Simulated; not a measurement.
**Na2WO4 (Fd-3m):H_O (+1), local modes and isotope shifts**

Aim: the vibrational modes that H_O brings to Na2WO4 (Fd-3m) at charge +1. Model: a cell of 56 host atoms with 1 O taken out and 1 H put in, relaxed beforehand.

Calculated with an electronic-structure code; plane-wave PAW DFT, PBEsol; finite-displacement force constants among the atoms nearest to a defect, the others at rest; PAW set soft_1.

## (1) Set-up

The cell holds 56 atoms: 16 Na, 8 W, 31 O and 1 H. Cell: a = 9.109 Å, b = 9.109 Å, c = 9.109 Å, α = 90.0°, β = 90.0°, γ = 90.0°. It derives from Na2WO4 (space group Fd-3m). Nearest the centre at fractional (0.387, 0.387, 0.387): H53 at 0.19 Å, W24 at 1.93 Å, Na1 at 2.57 Å, Na9 at 2.57 Å, Na5 at 2.58 Å, O42 at 2.96 Å, O52 at 2.96 Å, O47 at 2.97 Å. The cell carries charge +1.

The cell's shortest repeat is 9.1 Å.

## (2) Vibrational modes, charge +1

Displacing only the atoms next to the defect is far cheaper than the whole cell and serves for modes that stay there; each atom costs up to six self-consistent solves.

The 5 atoms nearest to the defect's light atom are displaced in turn, the others stay at rest.

phon.qp1/input.yaml

```yaml
crystal:
  lattice:
    - [9.10882359, 0.0, 0.0]
    - [0.0, 9.10882359, 0.0]
    - [0.0, 0.0, 9.10882359]
  atoms:
    - { symbol: Na, position: [0.10534758871, 0.37000330407, 0.37068743506] }
    - { symbol: Na, position: [0.12520682568, 0.87484528666, 0.87548924895] }
    - { symbol: Na, position: [0.6289976772, 0.37469870164, 0.88138506765] }
    - { symbol: Na, position: [0.62903456164, 0.88072754915, 0.37533472468] }
    - { symbol: Na, position: [0.37063558039, 0.10473352365, 0.37053483886] }
    - { symbol: Na, position: [0.37543089507, 0.6283714627, 0.88136232542] }
    - { symbol: Na, position: [0.87547410659, 0.12453814565, 0.87544865798] }
    - { symbol: Na, position: [0.88144075327, 0.62836669866, 0.37531253981] }
    - { symbol: Na, position: [0.37060387283, 0.3700560071, 0.10534800921] }
    - { symbol: Na, position: [0.37541404471, 0.88083898424, 0.62895107754] }
    - { symbol: Na, position: [0.8814124799, 0.37478411495, 0.62905836413] }
    - { symbol: Na, position: [0.87551694634, 0.87496125176, 0.12522435309] }
    - { symbol: Na, position: [0.12257492305, 0.12202027634, 0.12252492845] }
    - { symbol: Na, position: [0.1219037119, 0.62704229677, 0.62757680731] }
    - { symbol: Na, position: [0.62756735913, 0.12124601107, 0.62749525382] }
    - { symbol: Na, position: [0.62762907215, 0.62698200932, 0.12174313969] }
    - { symbol: W, position: [0.25273540114, 0.25213158777, 0.74271220629] }
    - { symbol: W, position: [0.25274334785, 0.74213895352, 0.25268944245] }
    - { symbol: W, position: [0.74273691608, 0.2521061827, 0.25270973107] }
    - { symbol: W, position: [0.7515427726, 0.75091065017, 0.75149783911] }
    - { symbol: W, position: [0.00135208455, 0.00070585406, 0.49896960897] }
    - { symbol: W, position: [0.00133966568, 0.49837570452, 0.00133042359] }
    - { symbol: W, position: [0.49897253432, 0.00071775762, 0.00127026723] }
    - { symbol: W, position: [0.50945404022, 0.50880806064, 0.50937004441] }
    - { symbol: O, position: [0.36693973169, 0.14121269183, 0.62765459219] }
    - { symbol: O, position: [0.36696518941, 0.6271248866, 0.14175141766] }
    - { symbol: O, position: [0.85758323558, 0.13979612962, 0.1403573707] }
    - { symbol: O, position: [0.86283827696, 0.63664362403, 0.63721010138] }
    - { symbol: O, position: [0.14173485271, 0.36634629757, 0.6277375278] }
    - { symbol: O, position: [0.14042752802, 0.85696601528, 0.14032937026] }
    - { symbol: O, position: [0.62771988097, 0.366332715, 0.14177624998] }
    - { symbol: O, position: [0.63724967068, 0.86219169745, 0.63722447417] }
    - { symbol: O, position: [0.14040984709, 0.13977084158, 0.85752057461] }
    - { symbol: O, position: [0.14174830625, 0.62713563397, 0.36687434828] }
    - { symbol: O, position: [0.62774022312, 0.14110717223, 0.36690057679] }
    - { symbol: O, position: [0.63722176479, 0.636595563, 0.86272636732] }
    - { symbol: O, position: [0.36716058647, 0.36652506562, 0.85344019403] }
    - { symbol: O, position: [0.36716435514, 0.85283800612, 0.36711846001] }
    - { symbol: O, position: [0.85340554972, 0.36652837947, 0.36715873959] }
    - { symbol: O, position: [0.86480451415, 0.86416670786, 0.86479366254] }
    - { symbol: O, position: [0.38500331557, 0.11407943998, 0.114620553] }
    - { symbol: O, position: [0.39203543706, 0.61638197702, 0.61696098942] }
    - { symbol: O, position: [0.88802919082, 0.11413098329, 0.61187311825] }
    - { symbol: O, position: [0.88801551363, 0.61131397007, 0.11473012987] }
    - { symbol: O, position: [0.1146614237, 0.38440960243, 0.1147209791] }
    - { symbol: O, position: [0.11481054836, 0.88740007328, 0.61187294251] }
    - { symbol: O, position: [0.61698228628, 0.39130513618, 0.61692121359] }
    - { symbol: O, position: [0.6118733576, 0.8874123446, 0.11471235398] }
    - { symbol: O, position: [0.11467480081, 0.1140708633, 0.38498228552] }
    - { symbol: O, position: [0.11481583672, 0.61123683484, 0.88800594747] }
    - { symbol: O, position: [0.61188671032, 0.11414931247, 0.8879521186] }
    - { symbol: O, position: [0.61701780314, 0.61638179335, 0.39193205248] }
    - { symbol: H, position: [0.39924750476, 0.39852599203, 0.39910162518] }
    - { symbol: O, position: [0.38610055659, 0.88731435742, 0.88787741103] }
    - { symbol: O, position: [0.88793777854, 0.38548779091, 0.88795347676] }
    - { symbol: O, position: [0.88797093402, 0.88731243019, 0.38609150213] }
  host:
    repeats: [1, 1, 1]
    atoms:
      - { symbol: Na, position: [0.125, 0.375, 0.375] }
      - { symbol: Na, position: [0.125, 0.875, 0.875] }
      # ... 54 more atoms of the perfect host
total_charge: 1
basis:
  ecutwfc: 420
  xc_grid: 2
hamiltonian:
  xc: pbesol
  pseudopotentials: { kind: paw, paw: { folder: soft_1 }, xc_functional: pbe }
kpoints:
  mp_grid: { grid: [1, 1, 1] }
scf:
  occupations: { method: fermi_dirac, width: 0.01 }
  max_iter: 60
output: {}
checkpoint:
  read: "../qp1.relax_smeared.run"
  write: "../phon.qp1.run"
  compress: false
  write_wavefunctions: false
  write_every: 100000
phonons:
  supercell: [1, 1, 1]
  displaced_sites: [0, 4, 8, 23, 52]
```

Started as:

```console
$ dft run input.yaml --threads 4 --pin off --max-ram 7536MiB --backend cpu --events-out ev --progress --plain --runs-dir out
```

Numbers of over 12 decimals in the logs are rounded to 6 here.

What it wrote:

```text
[... repeated set-up lines and file paths are left out, and long positions are rounded to six places ...]
Engine: dft, aarch64-unknown-linux-gnu
Pseudopotentials: kind: paw
Pseudopotential: Na, paw, valence charge 9, recommended cutoff 420 eV (normal), soft_1/Na.paw
Pseudopotential: W, paw, valence charge 14, recommended cutoff 420 eV (normal), soft_1/W.paw
Pseudopotential: O, paw, valence charge 6, recommended cutoff 420 eV (normal), soft_1/O.paw
Pseudopotential: H, paw, valence charge 1, recommended cutoff 420 eV (normal), soft_1/H.paw
Functional definition: PBEsol
  exchange = pbesol_x
  correlation = pbesol_c
Crystal: 56 atoms, lattice volume = 755.765 Å³
Basis set: ecut = 420 eV, 14771 PW (Γ), exchange–correlation on 128×128×128 points (8 copies of the dense FFT grid, shifted against one another)
Bands: 277, of which v1, the nominal top of the filled ones, is band 221 counted from 1 (220 counted from 0)
Symmetry: 1 space group operations
k-points: 1
Non-local potential: Na, projectors of the file, l = 0: 3, l = 1: 2, l = 2: 1
Non-local potential: W, projectors of the file, l = 0: 3, l = 1: 2, l = 2: 2, l = 3: 1
Non-local potential: O, projectors of the file, l = 0: 2, l = 1: 2, l = 2: 1
Non-local potential: H, projectors of the file, l = 0: 2, l = 1: 1
PAW form: soft (Blöchl's): semilocal exchange-correlation on the pseudo side does not see the compensation charge
PAW frozen core: Na, regenerated for the run's functional, and the local potential with it (the file was generated under x = pbe(κ = 0.804, μ = 0.219515), c = pbe(β = 0.066725))
PAW frozen core: W, regenerated for the run's functional, and the local potential with it (the file was generated under x = pbe(κ = 0.804, μ = 0.219515), c = pbe(β = 0.066725))
PAW frozen core: O, regenerated for the run's functional, and the local potential with it (the file was generated under x = pbe(κ = 0.804, μ = 0.219515), c = pbe(β = 0.066725))
PAW one-centre angular grid: Na, 110 points (default); XC on 64 Gauss nodes
PAW one-centre angular grid: W, 590 points (default); XC on 64 Gauss nodes
PAW one-centre angular grid: O, 110 points (default); XC on 64 Gauss nodes
PAW one-centre angular grid: H, 110 points (default); XC on 64 Gauss nodes
Initial density: read from a saved state, or passed on in memory by an earlier SCF of this step, an earlier step, the calling program or the single point that the run made first
Initial wavefunctions: those read from a saved state, or passed on in memory by an earlier step or the calling program
Functional: x = pbesol(κ = 0.804, μ = 0.123457), c = pbesol(β = 0.046)
iter 1 solved again at ethr=1.43e-11 eV; its pass at ethr=3.10e-3 eV (dr2=6.34e-8 eV) is discarded
SCF iter   1: F=—  HF=-123121.456934 eV  |F-HF|=—  |Δ(HF+E_count)|=         —  Δρ=3.92e-6  dr2=6.55e-8  ethr=1.43e-11  ⟨swp⟩=1.0  Hψ=751  notcnv=0
preconditioner: auto → Resta (q_TF=auto, 2.495 Å⁻¹)  ε∞=3.4  [insulator: Δε(μ)=3.753 eV  Ē_g=16.286 eV  σ=0.010 eV  W_gap=1.00  n_scr=202 (ndim 8)  ℏωp=25.1 eV  f_vac=0.053  D(μ)=0.00/eV (n_scr^D=0)  ε∞_Penn≈3.4]
SCF iter   2: F=—  HF=-123121.456934 eV  |F-HF|=—  |Δ(HF+E_count)|=   4.90e-8  Δρ=1.98e-6  dr2=1.87e-8  ethr=1.43e-11  ⟨swp⟩=2.0  Hψ=371  notcnv=0
SCF iter   3: F=—  HF=-123121.456935 eV  |F-HF|=—  |Δ(HF+E_count)|=   2.50e-8  Δρ=1.22e-6  dr2=9.62e-9  ethr=4.24e-12  ⟨swp⟩=2.0  Hψ=387  notcnv=0
SCF iter   4: F=—  HF=-123121.456935 eV  |F-HF|=—  |Δ(HF+E_count)|=   1.21e-9  Δρ=2.94e-7  dr2=7.52e-10  ethr=2.18e-12  ⟨swp⟩=2.0  Hψ=387  notcnv=0
SCF iter   5: F=—  HF=-123121.456935 eV  |F-HF|=—  |Δ(HF+E_count)|=  1.16e-10  Δρ=1.14e-7  dr2=9.05e-11  ethr=1.00e-12  ⟨swp⟩=1.0  Hψ=277  notcnv=0
SCF iter   6: F=-123121.456935 eV  HF=-123121.456935 eV  |F-HF|=0.00e0  |Δ(HF+E_count)|=  2.91e-11  Δρ=8.99e-8  dr2=5.91e-11  ethr=1.00e-12  ⟨swp⟩=4.0  Hψ=807  notcnv=0
SCF 1 converged in 6 iterations: F = -123121.456935 eV  dr2 = 5.91e-11
[...]
SCF 7 converged in 13 iterations: F = -123121.456926 eV  dr2 = 3.10e-12
[...]
SCF 8 converged in 11 iterations: F = -123121.456924 eV  dr2 = 4.68e-12
[...]
SCF 9 converged in 13 iterations: F = -123121.456922 eV  dr2 = 4.09e-12
[...]
SCF 10 converged in 11 iterations: F = -123121.456921 eV  dr2 = 5.58e-12
[...]
SCF 11 converged in 13 iterations: F = -123121.456925 eV  dr2 = 4.10e-12
[...]
SCF 12 converged in 12 iterations: F = -123121.456926 eV  dr2 = 1.95e-13
[...]
SCF 13 converged in 13 iterations: F = -123121.456923 eV  dr2 = 4.51e-12
[...]
SCF 14 converged in 11 iterations: F = -123121.456923 eV  dr2 = 4.85e-12
[...]
SCF 27 converged in 14 iterations: F = -123121.456747 eV  dr2 = 3.50e-13
[...]
SCF 28 converged in 11 iterations: F = -123121.456745 eV  dr2 = 1.87e-12
[...]
SCF 29 converged in 13 iterations: F = -123121.456754 eV  dr2 = 4.38e-12
[...]
SCF 30 converged in 11 iterations: F = -123121.456756 eV  dr2 = 1.96e-12
[...]
SCF 31 converged in 14 iterations: F = -123121.456743 eV  dr2 = 3.33e-13
SCF converged after 6 iterations
Free energy (F): -123121.456935 eV
Harris-Foulkes:  -123121.456935 eV  (|F-HF|=0.00e0)
Internal energy: -123121.456935 eV  (E = F + TS)
E sigma→0 (E₀):  -123121.456935 eV
Fermi energy:    6.123775 eV
--- Per-component energies (eV) ---
  E_band       = -5869.449425
  E_kinetic    = 10357.550685
  E_local      = -42229.936573  (includes V_loc(G=0)·N_el)
  E_nonlocal   = 5919.146872
  E_hartree    = 14840.789829
  E_xc         = -4883.787780
  E_vxc        = -5388.160206  (∫ρ·V_xc dr)
  E_paw        = -77004.229651  (= ΣΔE_a)
  E_vpaw       = -4209.655422  (= ΣTr[D̂ρ^β])
  E_aug_tail   = 0.025381  (compensation charges beyond the density's cutoff)
  E_ewald      = -30124.759586
  E_core_change = 3.743888  (= ΣΔE_core)
  E_smearing   = -0.000000  (= −TS)
  E_closure    = -0.000000  (closes the sum)
  E_deformation_potential = 14.044685  (in the stress; not in F)
  Σ components = -123121.456935   (vs F -123121.456935, Δ=0.00e0)
--- Forces (eV/Å), atoms counted from 1 ---
  atom   1  Na     0.00013378     0.00011505    -0.00117354
  atom   2  Na     0.00068286     0.00011862    -0.00072126
  [... 2 atoms left out ...]
  atom   5  Na    -0.00015576     0.00055783     0.00063077
  [... 3 atoms left out ...]
  atom   9  Na     0.00030590    -0.00075178     0.00048946
  [... 14 atoms left out ...]
  atom  24  W      0.00113820    -0.00176642     0.00263015
  [... 1 atom left out ...]
  atom  26  O      0.00095246    -0.00225512    -0.00326864
  [... 7 atoms left out ...]
  atom  34  O     -0.00089539    -0.00197468     0.00155605
  [... 7 atoms left out ...]
  atom  42  O     -0.00198328    -0.00006195    -0.00044686
  [... 4 atoms left out ...]
  atom  47  O      0.00092341     0.00222611     0.00035434
  [... 4 atoms left out ...]
  atom  52  O      0.00200073     0.00084854    -0.00101854
  atom  53  H      0.00108189     0.00332160     0.00251421
  [... 3 atoms left out ...]
  max |Σ_I F_I| component: 4.48e-5 eV/Å
--- Band table (eV) ---
  k-point 0: bands = ["-69.3061", "-68.6060", "-68.6060", "-68.6060", [... 269 left out ...] "14.2086", "14.2756", "14.2757", "14.3043"]
--- Phonons: 30 displaced members + reference (amplitude 0.0025 Å, Σ member SCF iterations 362) ---
  symmetry images taken by strict's conditions (phonons.symmetry_images: auto; settled by no image being taken that strict refuses)
  force constants formed among 5 of 56 sites (Na 0, Na 4, Na 8, W 23, H 52); the other 51 at rest. The modes move the named sites alone.
  the frequencies, the zero-point energy and the sums are of the block with the acoustic sum rule laid on its rows. Row sums over every site: 1.5e-3 eV/Å² at the most
  transpose residual: 6.6e-5 eV/Å²
  largest component of a force at the reference: 3.3e-3 eV/Å on a named site, 7.6e-3 eV/Å on a site at rest
  frequencies among the named sites at Γ of the cell (cm⁻¹): 177.83 182.52 182.60 190.39 197.14 203.85 203.89 214.12 214.14 233.74 314.41 314.45 652.49 652.60 1911.03
  unstable modes among the named sites: 0
  frequencies as built, with no sum rule (cm⁻¹): 177.83 182.55 182.64 190.44 197.17 203.89 203.93 214.16 214.18 233.77 314.41 314.45 652.50 652.62 1911.05
  zero-point energy: 0.362356 eV/cell   skipped modes (ω ≤ 0): 0
  not written: the harmonic force-constant file, the file of eigenvectors (these modes' are written with the force constants), the density of states and the dispersion, which are of every site
```

Run time: 3.1 min. Hardware: 4 threads of Arm Neoverse V1, shared host; peak memory 0.98 GiB; 12 min of CPU time.

Reading the cycles: dr2 is the Hartree energy of the density residual (eV), the measure of convergence; HF is the Harris–Foulkes estimate of the energy, which meets the free energy F at convergence.

Frequencies (cm⁻¹): 178, 183, 183, 190, 197, 204, 204, 214, 214, 234, 314, 314, 652, 653, 1911.

The highest modes, neighbours within 0.3 cm⁻¹ together, with the atoms that hold the largest share of the mass-weighted motion:

| mode (cm⁻¹) | modes | mostly on | share |
| --- | --- | --- | --- |
| 1911 | 1 | H53 | 0.99 |
| 653 | 2 | H53 | 0.98 |
| 314 | 2 | W24 | 0.98 |
| 234 | 1 | 3 Na atoms | 1.00 |
| 214 | 2 | 3 Na atoms | 1.00 |
| 204 | 2 | 3 Na atoms | 1.00 |
| 197 | 1 | 3 Na atoms | 0.99 |
| 190 | 1 | 3 Na atoms | 1.00 |

Displacements in the mode at 1911 cm⁻¹, the longest set to 1:

| atom | x | y | z |
| --- | --- | --- | --- |
| H53 | -0.58 | -0.58 | -0.58 |

The same force constants with one atom's mass changed (harmonic; one of equivalent atoms and modes; a selection: the three modes with most weight on each atom were tried, and rows pass where the shift fits the atom's share). 0.113 u is the muon, whose zero-point motion makes the harmonic value poor.

| atom | mass (u) | new mass (u) | mode (cm⁻¹) | with the new mass (cm⁻¹) | old over new |
| --- | --- | --- | --- | --- | --- |
| H53 | 1.008 | 0.113 | 1911 | 5682 | 0.336 |
| H53 | 1.008 | 0.113 | 653 | 1935 | 0.337 |
| H53 | 1.008 | 2.014 | 1911 | 1356 | 1.409 |
| H53 | 1.008 | 2.014 | 653 | 467 | 1.398 |
| H53 | 1.008 | 3.016 | 1911 | 1112 | 1.719 |
| H53 | 1.008 | 3.016 | 653 | 390 | 1.672 |

## (3) Results

| Property | Result |
| --- | --- |
| atoms displaced | 5 |
| highest modes | 1911, 653 (2 modes), 314 (2 modes), 234 cm⁻¹ |
| highest mode lies on | H53, share 0.99 |

In words: The highest mode among the displaced atoms lies at 1911 cm⁻¹, with a share of 0.99 on H53. More than 3 % above the host's highest zone-centre mode (925 cm⁻¹, from a linear-response run of the host's unit cell, which may be at another functional or a lower cutoff, so it is good to some per cent) lie 1911 cm⁻¹ (H53). A mode above the host's spectrum can't spread into the crystal, and holding atoms can only lower the highest mode, so that one is local unless the host has higher modes off the zone centre. In the relaxed cell the nearest neighbours of H53 are W24 at 1.74 Å, Na9 at 2.70 Å and Na5 at 2.70 Å. Deuterium moves the 1911 cm⁻¹ mode to 1356 cm⁻¹, a ratio of 1.409 against √2 = 1.414 for a hydrogen on a fixed wall. These values are harmonic: anharmonicity lowers a free stretch of hydrogen by some per cent, and for hydrogen in a short hydrogen bond or a bridge it is much larger. Limits: harmonic modes at zero temperature, the far atoms held, one cell of 56 atoms sampled at the zone centre, and PBEsol's own bond lengths, which move frequencies by a few per cent.

[Logs are printed without paths, hosts, clocks, repeated set-up lines and the standing remarks that a program may print on its own settings, such as how far it seeks lower states.]

[Hosts, paths, dates, database ids (printed as entryN), source tags and the programs' standing remarks are cut or masked in the printed files.]

[For some hosts the program warned that the k-mesh of the response run may be too coarse for force constants and the static dielectric constant; such warnings are not shown here.]
